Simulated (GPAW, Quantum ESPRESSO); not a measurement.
# TiRu (Pm-3m): the Ti K absorption edge, part 4 of 4

Do two independent programs agree on the Ti K edge of TiRu (Pm-3m)? The same cell and functional are run with XSpectra and with GPAW.

Quantum ESPRESSO 7.5 and GPAW 26.7.0; core-hole supercells, plane-wave PAW LDA.

So far. Step 11 (Ground state of the crystal (GPAW)): The mesh shows no gap, so the system is treated as a metal and the core electron is put at the Fermi level (neutral cell). Step 12 (Spectrum without a core hole, Ti atom 2 (GPAW)): Main maxima below 30 eV (height): 1.6 eV (0.84), 6.1 eV (0.83), 13.6 eV (1.57), 18.4 eV (1.65) and 26.5 eV (1.04). 

**14. Spectrum with XCH, Ti atom 2 (GPAW)**

Level of this step: X-ray absorption from dipole matrix elements to empty bands, plane-wave PAW LDA (GPAW).

The holes are 6.1 Å apart. The excited electron is kept in the cell, where it fills the lowest empty states and screens the hole. After the field has converged, empty bands are computed with the density fixed and the dipole matrix elements are summed.

Contents of xas.py:

```python
import numpy as np
from ase import Atoms
from ase.parallel import parprint, paropen
from gpaw import GPAW, PW, FermiDirac, Mixer, MixerDif, setup_paths
from gpaw.test import gen
setup_paths.insert(0, '.')
gen('Ti', name='fch1s', xcname='LDA', corehole=(1, 0, 1), write_xml=True)
from gpaw.mpi import world
world.barrier()

atoms = Atoms('Ru8Ti8',
    cell=[[6.134, 0, 0],
     [0, 6.134, 0],
     [0, 0, 6.134]],
    scaled_positions=[[0, 0, 0],
     [0, 0, 0.5],
     [0, 0.5, 0],
     [0.5, 0, 0],
     [0, 0.5, 0.5],
     [0.5, 0, 0.5],
     [0.5, 0.5, 0],
     [0.5, 0.5, 0.5],
     [0.25, 0.25, 0.25],
     [0.25, 0.25, 0.75],
     [0.25, 0.75, 0.25],
     [0.75, 0.25, 0.25],
     [0.25, 0.75, 0.75],
     [0.75, 0.25, 0.75],
     [0.75, 0.75, 0.25],
     [0.75, 0.75, 0.75]],
    pbc=True)
atoms.calc = calc = GPAW(legacy_gpaw=True, mode=PW(500), xc='LDA', setups={8: 'fch1s'},
    kpts={'size': (4, 4, 4), 'gamma': True}, occupations=FermiDirac(0.1),
    charge=-1, mixer=Mixer(0.1, 5, 50), maxiter=150,
    convergence={'density': 0.0001}, txt='scf.txt')
energy = atoms.get_potential_energy() + calc.get_reference_energy()
ef = calc.get_fermi_level()
out = dict(energy=energy, fermi=ef, forces=atoms.get_forces().tolist())
parprint(f'all-electron energy {energy:.4f} eV, Fermi level {ef:.4f} eV')
ev = np.array([[calc.get_eigenvalues(k, s) for k in range(len(calc.get_ibz_k_points()))] for s in range(calc.get_number_of_spins())])
out['homo'], out['lumo'], out['counts'] = ev[ev < ef].max(), ev[ev > ef].min(), sorted(set((ev < ef).sum((0, 2)).tolist()))
out['filled'] = (ev[:, 0] < ef).sum(1).tolist()

from ase.units import Ha
from gpaw.xas import dipole_matrix_elements
nb = int(calc.get_number_of_electrons() / 2) + 220
top, nb = nb, nb + 8 + nb // 12
nscf = calc.fixed_density(kpts={'size': (5, 5, 5), 'gamma': True}, nbands=nb,
    convergence={'bands': top, 'eigenstates': 1e-5}, maxiter=60, txt='nscf.txt')
cell = atoms.cell.array
ops = [cell.T @ U.T @ np.linalg.inv(cell.T) for U in nscf.wfs.kd.symmetry.op_scc]
E = np.arange(-6, 34, 0.1)
fwhm = np.interp(E, [4, 25], [0.94, 3.5])
Y, X, zero, highest = 0, 0, 1e9, 1e9
for spin in range(nscf.get_number_of_spins()):
    wfs = nscf.wfs
    A = dipole_matrix_elements(wfs.setups[8])
    eps = np.zeros((wfs.kd.nibzkpts, nb))
    d = np.zeros((3, A.shape[1], wfs.kd.nibzkpts, nb), complex)
    for kpt in wfs.kpt_u:
        if kpt.s == spin and 8 in kpt.P_ani:
            eps[kpt.k] = kpt.eps_n * Ha
            d[:, :, kpt.k] = (kpt.weight * wfs.nspins / 2) ** 0.5 * np.inner(A, kpt.P_ani[8])
    world.sum(eps)
    world.sum(d)
    T = np.einsum('amkn,bmkn->abkn', d, d.conj()).real
    T = sum(np.einsum('ai,ijkn,bj->abkn', R, T, R) for R in ops) / len(ops)
    empty = eps > ef
    zero, highest = min(zero, eps[empty].min()), min(highest, eps[:, top - 1].min())
    lines = [(eps, T, empty)] if spin == 0 else lines + [(eps, T, empty)]
for eps, T, empty in lines:
    f = np.einsum('aakn->akn', T).reshape(3, -1)
    x = eps.ravel() - zero
    w = np.interp(x, E, fwhm) / 2.35482
    g = np.exp(-0.5 * ((E[:, None] - x) / w) ** 2) / (w * (2 * np.pi) ** 0.5)
    Y = Y + (f * empty.ravel()) @ g.T
    X = X + (f * ~empty.ravel()) @ g.T
out.update(E=E.round(2).tolist(), xas=Y.tolist(), xes=X.tolist(), zero=zero, valid=highest - zero, nk=len(eps), nb=nb)
for i in range(0, len(E), 10):
    parprint(f'{E[i]:7.2f}', *(f'{v:10.3e}' for v in Y[:, i]))
import json
with paropen('out.json', 'w') as f:
    json.dump(out, f)
```

On the command line:

```sh
OMP_NUM_THREADS=1 mpirun -n 4 gpaw python xas.py
```

Numbers of over 12 decimals in the logs are rounded to 6 here.

What it wrote:

```text
Input parameters:
  charge: -1
  convergence: {density: 0.0001}
  kpts: {gamma: True,
         size: (4, 4, 4)}
  maxiter: 150
  mixer: {backend: pulay,
          beta: 0.1,
          method: separate,
          nmaxold: 5,
          weight: 50}
  mode: {ecut: 500.0,
         name: pw}
  occupations: {fixmagmom: False,
                name: fermi-dirac,
                width: 0.1}
  setups: {8: fch1s}

Initialize ...

[... PAW data sets ...]

Reference energy: -1165396.572775  # eV

Spin-paired calculation

[... convergence settings ...]
Symmetries present (total): 6
  [... symmetry matrices ...]

64 k-points: 4 x 4 x 4 Monkhorst-Pack grid + [1/8,1/8,1/8]
13 k-points in the irreducible part of the Brillouin zone
       k-points in crystal coordinates                weights
   0:     0.00000000    0.00000000    0.00000000          1/64
   1:     0.25000000    0.00000000   -0.25000000          6/64
   2:     0.25000000    0.00000000    0.00000000          6/64
   3:     0.25000000    0.25000000   -0.25000000          6/64
   4:     0.25000000    0.25000000    0.00000000          6/64
   5:     0.25000000    0.25000000    0.25000000          2/64
   6:     0.50000000    0.00000000    0.00000000          3/64
   7:     0.50000000    0.25000000   -0.25000000          6/64
   8:     0.50000000    0.25000000    0.00000000         12/64
   9:     0.50000000    0.25000000    0.25000000          6/64
          ...
  12:     0.50000000    0.50000000    0.50000000          1/64

Wave functions: Plane wave expansion
  Cutoff energy: 500.000 eV
  Number of coefficients (min, max): 5846, 5904
  Pulay-stress correction: 0.000000 eV/Ang^3 (de/decut=0.000000)
  Using FFTW library
  Wavefunction extrapolation:
    Improved wavefunction reuse through dual PAW basis

Occupation numbers: Fermi-Dirac:
  width: 0.1000  # eV

Eigensolver
   Davidson(niter=2)

Densities:
  Coarse grid: 32*32*32 grid
  Fine grid: 64*64*64 grid
  Total Charge: 0.000000

Density mixing:
  Method: separate
  Backend: pulay
  Linear mixing parameter: 0.1
  old densities: 5
  Width of damping distribution: 1.1
  Damping of long wavelength oscillations: 50

[... Hamiltonian set-up ...]
Number of atoms: 16
Number of atomic orbitals: 208
Number of bands in calculation: 139
Number of valence electrons: 225
Bands to converge: occupied

... initialized

Initializing position-dependent things.

Density initialized from atomic densities
Creating initial wave functions:
  139 bands from LCAO basis set

Positions:
   0 Ru     0.000000    0.000000    0.000000    ( 0.0000,  0.0000,  0.0000)
   1 Ru     0.000000    0.000000    3.067000    ( 0.0000,  0.0000,  0.0000)
   2 Ru     0.000000    3.067000    0.000000    ( 0.0000,  0.0000,  0.0000)
   3 Ru     3.067000    0.000000    0.000000    ( 0.0000,  0.0000,  0.0000)
   4 Ru     0.000000    3.067000    3.067000    ( 0.0000,  0.0000,  0.0000)
   5 Ru     3.067000    0.000000    3.067000    ( 0.0000,  0.0000,  0.0000)
   6 Ru     3.067000    3.067000    0.000000    ( 0.0000,  0.0000,  0.0000)
[...]
13 Ti     4.600500    1.533500    4.600500    ( 0.0000,  0.0000,  0.0000)
  14 Ti     4.600500    4.600500    1.533500    ( 0.0000,  0.0000,  0.0000)
  15 Ti     4.600500    4.600500    4.600500    ( 0.0000,  0.0000,  0.0000)

Unit cell:
           periodic     x           y           z      points  spacing
  1. axis:    yes    6.134000    0.000000    0.000000    32     0.1917
  2. axis:    yes    0.000000    6.134000    0.000000    32     0.1917
  3. axis:    yes    0.000000    0.000000    6.134000    32     0.1917

  Lengths:   6.134000   6.134000   6.134000
  Angles:   90.000000  90.000000  90.000000

Effective grid spacing dv^(1/3) = 0.1917

iter:   1  -218.853293
iter:   2  -183.121104   -0.16  -1.18
iter:   3  -176.670803   -1.14  -1.31
iter:   4  -185.217558   -0.10  -1.39
iter:   5  -174.165029   -0.93  -1.50
iter:   6  -171.725409   -1.94  -1.71
iter:   7  -171.326292   -1.49  -1.81
iter:   8  -171.200852   -2.24  -1.99
iter:   9  -171.696301   -2.03  -2.23
iter:  10  -171.172844   -2.50  -2.11
iter:  11  -171.165534   -3.16  -2.84
iter:  12  -171.167496c  -3.50  -3.45
iter:  13  -171.168745c  -4.02  -3.33
iter:  14  -171.167122c  -4.61  -3.32
iter:  15  -171.166642c  -5.03  -3.77
iter:  16  -171.166692c  -5.59  -3.90
iter:  17  -171.166804c  -5.59  -4.02c
iter:  18  -171.166700c  -6.09  -4.21c
iter:  19  -171.166713c  -6.46  -4.61c
iter:  20  -171.166694c  -6.71  -4.80c
iter:  21  -171.166701c  -6.95  -4.90c
iter:  22  -171.166697c  -7.21  -5.19c
iter:  23  -171.166697c  -7.47c -5.39c

Converged after 23 iterations.

Dipole moment: (0.124224, 0.124224, 0.124224) |e|*Ang

Energy contributions relative to reference atoms: (reference = -1165396.572775)

Kinetic:        +21.974095
Potential:      -55.629276
External:        +0.000000
XC:            -135.513181
Entropy (-ST):   -0.240593
Local:           -1.878039
SIC:             +0.000000
--------------------------
Free energy:   -171.286993
Extrapolated:  -171.166697

Showing only first 2 kpts
 Kpt  Band  Eigenvalues  Occupancy
  0   110     11.60111    0.26253
  0   111     11.60111    0.26253
  0   112     11.67297    0.13719
  0   113     11.67297    0.13719

  1   110     11.09680    1.91807
  1   111     11.19270    1.79946
  1   112     11.24554    1.68205
[...]
Fermi level: 11.41212

No gap
No difference between direct/indirect transitions

Forces in eV/Ang:
  0 Ru    0.09260    0.09260    0.09260
  1 Ru    0.09261    0.09261   -0.09260
  2 Ru    0.09261   -0.09260    0.09261
  3 Ru   -0.09260    0.09261    0.09261
  4 Ru    0.09260   -0.09261   -0.09261
  5 Ru   -0.09261    0.09260   -0.09261
  6 Ru   -0.09261   -0.09261    0.09260
[...]
13 Ti    0.00000    0.00000    0.00000
 14 Ti    0.00000    0.00000    0.00000
 15 Ti   -0.00000   -0.00000   -0.00000
Scalar-relativistic atomic LDA calculation for Ti (Titanium, Z=22)
Core hole in 1s state (1s occupation: 1.0)
600 radial gridpoints.
|------------------------------------------------|
|------------------------------------------------|
[... the atom generator's iteration count ...]

Energy contributions:
-------------------------
Kinetic:     +672.671614
XC:           -34.028348
Potential:  -1307.172598
-------------------------
Total:       -668.529332

state      eigenvalue         ekin         rmax
-----------------------------------------------
1s^1.0 :  -187.828620   240.500426        0.045
2s^2.0 :   -22.002726    43.832967        0.262
2p^6.0 :   -18.989232    43.629197        0.209
3s^2.0 :    -2.983269     9.467322        0.829
3p^6.0 :    -2.108060     8.391345        0.840
3d^2.0 :    -0.666650     5.344221        0.850
4s^2.0 :    -0.460559     1.379460        2.509
4p^0.0 :    -0.300118     0.992184        2.957
-----------------------------------------------
(units: Bohr and Hartree)

Generating PAW setup
Kinetic energy of the core from tauc = 593.006444694578
Cutoffs:
rc(s)=2.400
rc(p)=2.000
rc(d)=2.000
rc(vbar)=1.800
rc(comp)=2.300
rc(nct)=2.400

Kinetic energy of the core states: 589.941539
Charge: 1.0
Core electrons: 9.0
Valence electrons: 12.0
Pseudo-core charge: 0.000000
Shape function alpha=1.890
Pseudo-electron charge 5.350237
state    eigenvalue         norm
--------------------------------
3s(2) :    -2.983269     0.223229
4s(2) :    -0.460559     1.020774
3p(6) :    -2.108060     0.336604
4p(0) :    -0.300118     0.967107
3d(2) :    -0.666650     0.421304
*d    :     0.333350
--------------------------------

Diagonalizing with gridspacing h=0.050

state   all-electron     PAW
-------------------------------
3s:      -2.983269    -2.983558
3p:      -2.108060    -2.108705
3d:      -0.666650    -0.667242
*f:                   -0.026873
-------------------------------
all-electron energy -1165567.7395 eV, Fermi level 11.4121 eV
[...]
31.00  3.551e-07  3.551e-07  3.551e-07
  32.00  3.737e-07  3.737e-07  3.737e-07
  33.00  3.783e-07  3.783e-07  3.783e-07
```

The Ti K spectrum, Ti atom 2, excited-electron core hole (neutral cell) (energy from the lowest empty level; intensity scaled to a mean of 1 over the first 20 eV):

| E (eV) | intensity |
| --- | --- |
| -2.0 | 0.00 |
| -1.5 | 0.00 |
| -1.0 | 0.00 |
| -0.5 | 0.05 |
| 0.0 | 0.21 |
| 0.5 | 0.43 |
| 1.0 | 0.62 |
| 1.5 | 0.67 |
| 2.0 | 0.53 |
| 2.5 | 0.40 |
| 3.0 | 0.32 |
| 3.5 | 0.43 |
| 4.0 | 0.62 |
| 4.5 | 0.69 |
| 5.0 | 0.73 |
| 5.5 | 0.80 |
| 6.0 | 0.81 |
| 6.5 | 0.71 |
| 7.0 | 0.66 |
| 7.5 | 0.61 |
| 8.0 | 0.49 |
| 8.5 | 0.48 |
| 9.0 | 0.62 |
| 9.5 | 0.82 |
| 10.0 | 1.02 |
| 10.5 | 1.19 |
| 11.0 | 1.31 |
| 11.5 | 1.40 |
| 12.0 | 1.49 |
| 12.5 | 1.56 |
| 13.0 | 1.61 |
| 13.5 | 1.59 |
| 14.0 | 1.51 |
| 14.5 | 1.39 |
| 15.0 | 1.27 |
| 15.5 | 1.22 |
| 16.0 | 1.24 |
| 16.5 | 1.33 |
| 17.0 | 1.45 |
| 17.5 | 1.56 |
| 18.0 | 1.59 |
| 18.5 | 1.52 |
| 19.0 | 1.39 |
| 19.5 | 1.22 |
| 20.0 | 1.06 |
| 20.5 | 0.92 |
| 21.0 | 0.83 |
| 21.5 | 0.78 |
| 22.0 | 0.77 |
| 22.5 | 0.77 |
| 23.0 | 0.80 |
| 23.5 | 0.83 |
| 24.0 | 0.87 |
| 24.5 | 0.91 |
| 25.0 | 0.95 |
| 25.5 | 0.99 |
| 26.0 | 1.00 |
| 26.5 | 1.00 |
| 27.0 | 0.97 |
| 27.5 | 0.92 |
| 28.0 | 0.87 |
| 28.5 | 0.81 |
| 29.0 | 0.77 |
| 29.5 | 0.74 |
| 30.0 | 0.73 |
| 30.5 | 0.74 |
| 31.0 | 0.75 |
| 31.5 | 0.77 |
| 32.0 | 0.79 |

Main maxima below 30 eV (height): 1.4 eV (0.68), 5.8 eV (0.82), 13.1 eV (1.61), 17.9 eV (1.59) and 26.1 eV (1.00). 

The total-energy difference is 4970.15 eV. With the free-atom term of -22.68 eV for this edge, the photon energy is 4947.47 eV.

**15. The two programs side by side**

The line shapes differ (Lorentzian half width 0.47 eV up to 4 eV, rising linearly to 1.75 eV at 25 eV (not a setting of the program: the run's 0.47 eV curve was folded afterwards with a further Lorentzian above 4 eV), against Gaussian full width 0.94 eV up to 4 eV, rising linearly to 3.5 eV at 25 eV), so both get a further Gaussian of 1.5 eV full width before they are compared; the Lorentzian tails remain.

| E (eV) | XSpectra | GPAW |
| --- | --- | --- |
| -2.00 | 0.07 | 0.00 |
| -1.25 | 0.09 | 0.02 |
| -0.50 | 0.16 | 0.12 |
| 0.25 | 0.27 | 0.33 |
| 1.00 | 0.38 | 0.52 |
| 1.75 | 0.44 | 0.55 |
| 2.50 | 0.43 | 0.45 |
| 3.25 | 0.45 | 0.44 |
| 4.00 | 0.55 | 0.57 |
| 4.75 | 0.64 | 0.70 |
| 5.50 | 0.68 | 0.76 |
| 6.25 | 0.70 | 0.74 |
| 7.00 | 0.69 | 0.66 |
| 7.75 | 0.66 | 0.57 |
| 8.50 | 0.70 | 0.57 |
| 9.25 | 0.83 | 0.74 |
| 10.00 | 1.01 | 1.00 |
| 10.75 | 1.19 | 1.23 |
| 11.50 | 1.32 | 1.39 |
| 12.25 | 1.43 | 1.51 |
| 13.00 | 1.49 | 1.56 |
| 13.75 | 1.50 | 1.52 |
| 14.50 | 1.46 | 1.39 |
| 15.25 | 1.41 | 1.29 |
| 16.00 | 1.41 | 1.29 |
| 16.75 | 1.47 | 1.39 |
| 17.50 | 1.54 | 1.50 |
| 18.25 | 1.53 | 1.50 |
| 19.00 | 1.42 | 1.36 |
| 19.75 | 1.28 | 1.15 |
| 20.50 | 1.15 | 0.95 |
| 21.25 | 1.07 | 0.83 |
| 22.00 | 1.02 | 0.79 |
| 22.75 | 1.00 | 0.79 |
| 23.50 | 1.02 | 0.83 |
| 24.25 | 1.05 | 0.89 |
| 25.00 | 1.08 | 0.94 |
| 25.75 | 1.09 | 0.98 |
| 26.50 | 1.09 | 0.98 |
| 27.25 | 1.08 | 0.94 |
| 28.00 | 1.05 | 0.87 |
| 28.75 | 1.02 | 0.80 |
| 29.50 | 1.00 | 0.75 |
| 30.25 | 1.01 | 0.74 |
| 31.00 | 1.04 | 0.76 |
| 31.75 | 1.06 | 0.78 |

|  | XSpectra | GPAW |
| --- | --- | --- |
| k mesh of the spectrum | 4×4×4 | 5×5×5 |
| cutoff (eV) | 707 | 500 |
| highest intensity below 24 eV after the common broadening, eV (height) | 17.7 (1.55) | 13.1 (1.56) |
| zero, corrected photon energy (eV) | 4948.6 | 4947.5 |
| core time, hole field and spectrum | 21 min | – |

**16. With and without the hole**

XSpectra's curves. Both curves are counted from their own zero, so only the shift of weight within the empty states shows.

| E (eV) | no hole | XCH |
| --- | --- | --- |
| -2.0 | 0.04 | 0.04 |
| -1.0 | 0.07 | 0.06 |
| 0.0 | 0.21 | 0.19 |
| 1.0 | 0.36 | 0.38 |
| 2.0 | 0.51 | 0.41 |
| 3.0 | 0.35 | 0.32 |
| 4.0 | 0.42 | 0.48 |
| 5.0 | 0.62 | 0.59 |
| 6.0 | 0.65 | 0.61 |
| 7.0 | 0.70 | 0.69 |
| 8.0 | 0.52 | 0.47 |
| 9.0 | 0.57 | 0.67 |
| 10.0 | 0.72 | 0.87 |
| 11.0 | 1.22 | 1.33 |
| 12.0 | 1.19 | 1.39 |
| 13.0 | 1.64 | 1.52 |
| 14.0 | 1.59 | 1.75 |
| 15.0 | 1.47 | 1.35 |
| 16.0 | 1.41 | 1.15 |
| 17.0 | 1.34 | 1.64 |
| 18.0 | 1.96 | 2.06 |
| 19.0 | 1.72 | 1.59 |
| 20.0 | 1.54 | 1.18 |
| 21.0 | 1.01 | 0.93 |
| 22.0 | 1.01 | 0.88 |
| 23.0 | 0.98 | 0.91 |
| 24.0 | 0.86 | 1.03 |
| 25.0 | 1.40 | 1.28 |
| 26.0 | 1.23 | 1.19 |
| 27.0 | 1.08 | 1.15 |
| 28.0 | 1.31 | 1.13 |
| 29.0 | 1.04 | 0.98 |
| 30.0 | 0.84 | 0.84 |
| 31.0 | 0.95 | 1.14 |
| 32.0 | 1.09 | 1.18 |

With each curve scaled to its own mean, the area from −2 to 6 eV with the hole is 2.8 against 2.9, and the centre of weight from −1 to 20 eV moves by -0.1 eV (first and strongest maxima below 20 eV: 1.8 eV (0.51), 7.2 eV (0.71), 14.3 eV (1.70), 18.4 eV (2.17) and 19.6 eV (1.79) without the hole, 1.6 eV (0.43), 6.9 eV (0.69), 12.6 eV (1.72), 14.0 eV (1.76) and 17.9 eV (2.08) with it), a small effect on these measures.

**17. Results**

```json
{
 "absorber and edge": "Ti K, atom 2 of the ground-state input (counted from 1)",
 "surroundings": "8 Ru at 2.66 Å and 6 Ti at 3.07 Å (cube and octahedron, as in bcc, site symmetry m-3m)",
 "highest intensity below 24 eV (XSpectra, narrow line)": "17.9 eV above the zero, height 2.08",
 "photon energy of the zero, with the added terms": "4948.6 eV (raw 4971.3 eV; LDA puts this hole about 13 eV below PBE, itself good to a few eV)"
}
```

What this shows: The two programs agree closely: 9 % r.m.s. remains over the first 14 eV after a relative shift of 0.0 eV, and their photon-energy zeros differ by 1.2 eV. In XSpectra the Ti K edge of atom 2, with 8 Ru at 2.66 Å and 6 Ti at 3.07 Å (cube and octahedron, as in bcc, site symmetry m-3m), has its highest intensity of the first 24 eV at 17.9 eV above the zero, near 4967 eV in photon energy (LDA puts this hole about 13 eV below PBE, itself good to a few eV), 2.1 times the mean level of the first 20 eV (Lorentzian half width 0.47 eV). In XSpectra: With each curve scaled to its own mean, the area from −2 to 6 eV with the hole is 2.8 against 2.9, and the centre of weight from −1 to 20 eV moves by -0.1 eV (first and strongest maxima below 20 eV: 1.8 eV (0.51), 7.2 eV (0.71), 14.3 eV (1.70), 18.4 eV (2.17) and 19.6 eV (1.79) without the hole, 1.6 eV (0.43), 6.9 eV (0.69), 12.6 eV (1.72), 14.0 eV (1.76) and 17.9 eV (2.08) with it), a small effect on these measures. In GPAW: With each curve scaled to its own mean, the area from −2 to 6 eV with the hole is 3.5 against 3.5, and the centre of weight from −1 to 20 eV moves by -0.1 eV (first and strongest maxima below 20 eV: 1.6 eV (0.84), 6.1 eV (0.83), 13.6 eV (1.57) and 18.4 eV (1.65) without the hole, 1.4 eV (0.68), 5.8 eV (0.82), 13.1 eV (1.61) and 17.9 eV (1.59) with it), a small effect on these measures. The quadrupole part peaks at 0.5 eV with 1.4 % of the dipole spectrum's mean level. 3 further runs of this session are left out of this account as redundant. Quadrupole 1s→3d transitions, which feed the pre-edge, are not in the dipole spectrum. The holes are only 6.1 Å apart, so the shape is probably not converged with cell size; no larger cell was run here. Lifetime broadening is put in by hand, and intensities beyond about 20 eV depend on it and on the partial waves. The structure is a published determination, not relaxed.

[Banner, clock and machine lines of the logs are left out without a mark of their own.]

[Logs are printed without paths, hosts, clocks, repeated set-up lines and the standing remarks that a program may print on its own settings, such as how far it seeks lower states.]

[Hosts, paths, dates, database ids (printed as entryN), source tags and the programs' standing remarks are cut or masked in the printed files.]

[Lists of maxima count a maximum above −3 eV only where it reaches 4 % of the highest in the window and stands out from its surroundings by 2 % of it (1.5 % where it reaches 55 %); shoulders and weaker maxima are passed over, and of the rest the first, up to two pre-edge ones and the few strongest are named.]
